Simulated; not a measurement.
# SiC (P6_3mc): Mg_Si, q = −1, part 2 of 2

How does the lattice of SiC (P6_3mc) respond to Mg_Si at charge −1, and which states lie at the filling edge? The model is a cell of 108 host atoms with 1 Si taken out and 1 Mg put in.

Plane-wave PAW DFT, r2SCAN; relaxation and single points of a defect supercell at fixed charge in a uniform background.

So far: Starting point; Relaxing the atoms, r2SCAN.

## (3) Single point

Level of this step: plane-wave PAW DFT, r2SCAN; single point of a charged defect supercell on the structure relaxed with r2SCAN; PAW set soft_1.

Defect states can disperse in a cell of this size, so the energy is taken again at a 2×2×2 shifted mesh, on the relaxed structure. This run also reports how far each state near the gap is spread, and the spin density at the nuclei.

The sampling is now a 2×2×2 shifted mesh.

File qm1_M1.point/input.yaml:

```yaml
crystal:
  checkpoint: "../qm1_M1.relax.run"
  host: checkpoint
total_charge: -1
basis:
  ecutwfc: 500
  xc_grid: 2
hamiltonian:
  xc: r2scan
  pseudopotentials: { kind: paw, paw: { folder: soft_1 } }
kpoints:
  mp_grid: { grid: [2, 2, 2], shift: [0.5, 0.5, 0.5] }
magnetization:
  spin_polarized: true
  initial_magnetization: 1
  spin_locking: { lock_magnetization: hard }
scf:
  occupations: { method: fermi_dirac, width: 0.01 }
  max_iter: 80
output:
  forces: true
  eigenvalues: true
  charged_corrections:
    epsilon: [7.09, 7.09, 7.35]
    static_epsilon: [10.43, 10.43, 10.95]
    defect_position: [0.666667, 0.666667, 0.499722]
  eigenstates: { localisation: true }
  populations: true
  efg: {}
checkpoint:
  read: "../qm1_M1.relax.run"
  write: "../qm1_M1.point.run"
  compress: false
  write_wavefunctions: false
  write_every: 100000
```

Run with:

```
$ dft run input.yaml --threads 4 --pin off --max-ram 15073MiB --backend cpu --events-out ev --progress --plain --runs-dir out
```

Numbers of over 12 decimals in the logs are rounded to 6 here.

Output:

```text
[...]
crystal.checkpoint: the structure is that of <dir>, a `relax` run, at its step 6: its result, under r2scan at a charge of -1 e; 108 atoms read, 0 with a starting moment; crystal.structure_sha256 for this input is
[...]
Crystal: 108 atoms, lattice volume = 1116.095 Å³
Basis set: ecut = 500 eV, 28399 PW (Γ), exchange–correlation on 144×144×240 points (8 copies of the dense FFT grid, shifted against one another)
Bands: 328, of which v1, the nominal top of the filled ones, is band 220 counted from 1 (219 counted from 0)
Symmetry: 1 space group operations
[...]
k-points: 4 of 8 (time reversal used)
[...]
Stability of the state it starts from, as read at its close in the collinear treatment: not read, because the mixer in use, unlike msr1, does not test its closes by its own steps (another_mixer); its run was given moments
Starting moments: Σ|m| = 1 μB on 108 of 108 sites; this step starts from the density that it was given
[...]
SCF iter  17: F=-49404.945099 eV  HF=-49404.945099 eV  |F-HF|=2.47e-10  |Δ(HF+E_count)|=   1.52e-9  Δρ=1.52e-7 (↑1.52e-7 ↓1.52e-7)  dr2=7.10e-10  dr2_τ=4.53e-12  dr2_m=1.78e-11  M=1.000 μB ∫|m|=1.139 μB  ethr=3.77e-12  ⟨swp⟩=3.0  Hψ=5273  notcnv=0
SCF 1 converged in 17 iterations: F = -49404.945099 eV  dr2 = 7.10e-10
[...]
this state was not tested for a lower state beside it, because the mixer in use, unlike msr1, does not test its closes by its own steps (another_mixer; see scf.mixing.algorithm and scf.lower_state_search)
SCF converged after 17 iterations
Magnetization: 1.0000 μB (220.0000 up, 219.0000 down)
Absolute magnetization: 1.1412 μB (∫|ρ↑−ρ↓|, with the PAW one-centre terms)
[...]
Per-site moments (μB) at R_I (Å): [(-2.8942891432606115e-5, 0.777016), (-9.620312334698586e-5, 0.776666), (-0.000517348, 0.777887), [... 105 left out ...]
Free energy (F): -49404.945099 eV
[...]
Internal energy: -49404.938999 eV  (E = F + TS)
E sigma→0 (E₀):  -49404.942049 eV
Entropy (-TS):   -0.006100 eV (-0.056 meV/atom)
Fermi energy:    10.010028 (↑ 10.828666, ↓ 10.010028) eV
[...]
--- Forces (eV/Å), atoms counted from 1 ---
  atom   1  Si     0.04513169    -0.02404392     0.03640114
  atom   2  Si    -0.01030210     0.00866514     0.00968872
  [... 2 atoms left out ...]
  atom   5  Si    -0.26848949     0.14977142    -0.16039704
  [... 23 atoms left out ...]
  atom  29  Si     0.24421885     0.00834097     0.00449670
  [... 23 atoms left out ...]
  atom  53  Si    -0.25466815     0.16100502    -0.15839213
  [... 5 atoms left out ...]
  atom  59  C      0.12485907    -0.15965817     0.06956915
  [... 11 atoms left out ...]
  atom  71  C      0.18598905    -0.11630660    -0.11926371
  [... 17 atoms left out ...]
  atom  89  Si     0.10651666    -0.22052326     0.00897956
  [... 8 atoms left out ...]
  atom  98  Si    -0.06477559    -0.03330422    -0.00110422
  [... 2 atoms left out ...]
  atom 101  Mg    -0.30717802     0.17674758     0.05249447
  [... 2 atoms left out ...]
  atom 104  C      0.14427168    -0.08981959    -0.15238381
  [... 2 atoms left out ...]
  atom 107  C      0.20833993    -0.03294438     0.06687092
  [... 1 atom left out ...]
  max |Σ_I F_I| component: 7.00e-2 eV/Å
--- PAW observables at the nuclei: V_zz in 10²¹ V/m², potentials from the cell's mean, atoms counted from 1 ---
  [... 8 lines on atoms farther from the defect left out ...]
  atom   5  Si V_zz =    -1.571057   η = 0.5502   by run symmetry: allowed
            electrostatic potential = -1361.688079 V   contact ρ = 12850.709299 e/Å³   contact ρ_s (e/Å³): all electrons -0.092052, valence -0.087049
  [... 46 lines on atoms farther from the defect left out ...]
  atom  29  Si V_zz =    -1.642165   η = 0.1363   by run symmetry: allowed
[...]
atom  53  Si V_zz =    -1.593286   η = 0.5437   by run symmetry: allowed
[...]
atom  59  C  V_zz =    -0.727513   η = 0.0675   by run symmetry: allowed
[...]
atom  71  C  V_zz =    +0.584893   η = 0.1493   by run symmetry: allowed
[...]
atom  89  Si V_zz =    -1.660078   η = 0.1571   by run symmetry: allowed
[...]
atom  98  Si V_zz =    -2.102924   η = 0.0602   by run symmetry: allowed
[...]
atom 101  Mg V_zz =    -1.623769   η = 0.7875   by run symmetry: allowed
[...]
atom 104  C  V_zz =    -1.654044   η = 0.0193   by run symmetry: allowed
[...]
atom 107  C  V_zz =    -0.652609   η = 0.1096   by run symmetry: allowed
[...]
F Makov-Payne    = n/a  (the rows are of the electrons' constant alone; dft place-levels tells what screens the charge)
[...]
--- Band table (eV; the first three rows and the last of 8) ---
[...]
[... further k-points left out ...]
--- Löwdin populations: 108 sites ---
  site symbol       q [e]    m [muB]
     0     Si      2.9391    -0.0001
     1     Si      2.9419    -0.0004
  [... 2 atoms left out ...]
     4     Si      2.9578    -0.0091
  [... 23 atoms left out ...]
    28     Si      2.9656    -0.0074
  [... 23 atoms left out ...]
    52     Si      2.9578    -0.0087
  [... 5 atoms left out ...]
    58      C      5.1723     0.1830
  [... 11 atoms left out ...]
    70      C      5.0804     0.3561
  [... 17 atoms left out ...]
    88     Si      2.9654    -0.0069
  [... 8 atoms left out ...]
    97     Si      2.9506    -0.0004
  [... 2 atoms left out ...]
   100     Mg      8.4388    -0.0057
  [... 2 atoms left out ...]
   103      C      5.2403     0.0245
  [... 2 atoms left out ...]
   106      C      5.1678     0.1929
  [... 1 atom left out ...]
  spilling = 0.010245 (of n_electrons = 439.000000)
```

Wall time 9.8 min (4 threads of Intel Xeon Platinum 8259CL at 2.50GHz (Skylake/Cascade Lake), shared host); peak memory 9.3 GiB.

Under r2SCAN at a 2×2×2 shifted mesh the largest force component on this structure is 0.39 eV/Å, so it isn't at rest in these settings.

From eigenstates.tsv, first k-point; energies on the run's zero. The participation number counts the atoms that a state is spread over, of 108; bands count from 0.

| spin | band | energy (eV) | occupation | participation | largest share on | share |
| --- | --- | --- | --- | --- | --- | --- |
| down | 213 | 8.766 | 1.00 | 75.2 | C57 | 0.03 |
| down | 214 | 8.844 | 1.00 | 62.1 | C92 | 0.04 |
| down | 215 | 8.941 | 1.00 | 68.4 | C95 | 0.03 |
| down | 216 | 8.999 | 1.00 | 73.1 | C59 | 0.03 |
| down | 217 | 9.275 | 1.00 | 15.4 | C107 | 0.18 |
| down | 218 | 9.672 | 1.00 | 9.9 | C104 | 0.27 |
| down | 219 | 10.107 | 0.00 | 7.0 | C71 | 0.34 |
| down | 220 | 12.215 | 0.00 | 84.0 | Si76 | 0.02 |
| down | 221 | 12.240 | 0.00 | 90.8 | Si4 | 0.02 |
| down | 222 | 12.522 | 0.00 | 89.9 | Si75 | 0.02 |
| down | 223 | 12.549 | 0.00 | 80.8 | Si87 | 0.02 |
| up | 214 | 8.806 | 1.00 | 60.2 | C92 | 0.04 |
| up | 215 | 8.905 | 1.00 | 62.6 | C93 | 0.04 |
| up | 216 | 8.933 | 1.00 | 66.9 | C59 | 0.04 |
| up | 217 | 9.081 | 1.00 | 42.5 | C107 | 0.10 |
| up | 218 | 9.503 | 1.00 | 14.5 | C71 | 0.15 |
| up | 219 | 9.568 | 1.00 | 11.1 | C104 | 0.25 |
| up | 220 | 12.210 | 0.00 | 85.5 | Si76 | 0.02 |
| up | 221 | 12.234 | 0.00 | 91.8 | Si4 | 0.02 |
| up | 222 | 12.515 | 0.00 | 90.9 | Si75 | 0.02 |
| up | 223 | 12.540 | 0.00 | 81.8 | Si87 | 0.02 |
| up | 224 | 12.798 | 0.00 | 102.3 | Si18 | 0.01 |

Valence electrons by atom (Löwdin), nearest atoms first, with the excess over far atoms of the same element, which can also hold differences between inequivalent host sites (the log counts sites from 0):

```csv
atom,distance from the centre (Å),electrons,excess
Mg101,0.02,8.439,-
C107,2.05,5.168,0.185
C59,2.05,5.172,0.190
C104,2.07,5.240,0.258
C71,2.13,5.080,0.098
Si29,3.05,2.966,0.017
Si89,3.05,2.965,0.017
Si5,3.08,2.958,0.010
```

The largest moments in the atoms' spheres: C71 0.19, C107 0.10, C59 0.10, C35 0.05, C47 0.05, C11 0.04 μB.

Contact couplings A = (2/3) μ0 ge μB gN μN ρs / (2S h), for each element's most abundant magnetic isotope:

```
atom  isotope  distance from the centre (Å)  contact spin density (e/Å³)  A (MHz)
 C71      13C                          2.13                        0.220     36.6
C107      13C                          2.05                        0.120     20.0
 C59      13C                          2.05                        0.114     18.9
Si63     29Si                          3.11                       -0.133     17.6
Si77     29Si                          3.10                       -0.131     17.2
Si65     29Si                          3.10                       -0.130     17.2
 Si5     29Si                          3.08                      -0.0921     12.1
Si53     29Si                          3.08                      -0.0887     11.7
 C35      13C                          4.74                       0.0687     11.4
 C47      13C                          4.74                       0.0667     11.1
```

From the caveats of place-levels on the r2SCAN run of this state at a 2×2×2 shifted mesh, each cut to its opening words:

- charge −1 (1 μB): it parts from the run at its places by a charge that spreads by about 1.9 Å along one vector (1.4 Å or more is wide), by the spins about the atoms, where the [...]
- charge −1 (1 μB): the host's ions (past the first shell or, of a walk that freed a part, those that it held) aren't shown at rest: they stand up to 0.039 Å off their sites, 0.55 [...]
- charge −1 (1 μB): flagged: stability check not made

## (4) Summary of results

- charge: −1
- total moment: 1.00 μB, locked in the input
- energy gained in the first finished relaxation of this state as set up: 5.06 eV, from the randomly displaced start
- largest displacement from the ideal sites: 0.23 Å
- neighbours of Mg101: C 2.05, C 2.06, C 2.06, C 2.13, Si 3.06, Si 3.06, Si 3.07, Si 3.07, Si 3.08, Si 3.08, Si 3.08, Si 3.10, Si 3.10, Si 3.11 Å
- correction by place-levels, image charge and alignment (r2SCAN): 0.18 eV
- move of Mg101 off its site: 0.02 Å
- states at the filling edge: filled in part
- largest moment in an atom's sphere: 0.19 μB on C71

At charge −1 the cell relaxes by 5.06 eV from its start (a figure that depends in part on that start) in its first finished relaxation; after the last one (r2SCAN) atoms stand up to 0.23 Å from the ideal sites. place-levels (r2SCAN) holds charge −1 at 1 μB, and puts (0/−1) at 0.55 eV and (−1/−2) at 1.04 eV above the valence top, with a gap of 2.37 eV. The energy fell by 5.064 eV from the randomly displaced start; against the sites as typed, C71 ends farthest off, by 0.23 Å, once the mean shift is taken out. Against a neutral run at the same places, place-levels reads the difference in charge as wide (1.86 Å where it is widest against the cell, wide from 1.39 Å); the carrier so read can be that of either run. Under r2SCAN at a 2×2×2 shifted mesh, some levels at the filling edge are filled in part, under a smearing of 0.01 eV. Keep in mind: r2SCAN makes the gap too small and tends to spread out bound carriers; force components of up to 0.39 eV/Å remain in a run at the final settings.

[Logs are printed without paths, hosts, clocks, repeated set-up lines and the standing remarks that a program may print on its own settings, such as how far it seeks lower states.]

[Hosts, paths, dates, database ids (printed as entryN), source tags and the programs' standing remarks are cut or masked in the printed files.]

[A defect's name tells the site on which it was built; relaxed atoms can leave that site.]

[For some hosts the program warned that the k-mesh of the response run may be too coarse for force constants and the static dielectric constant; such warnings are not shown here.]
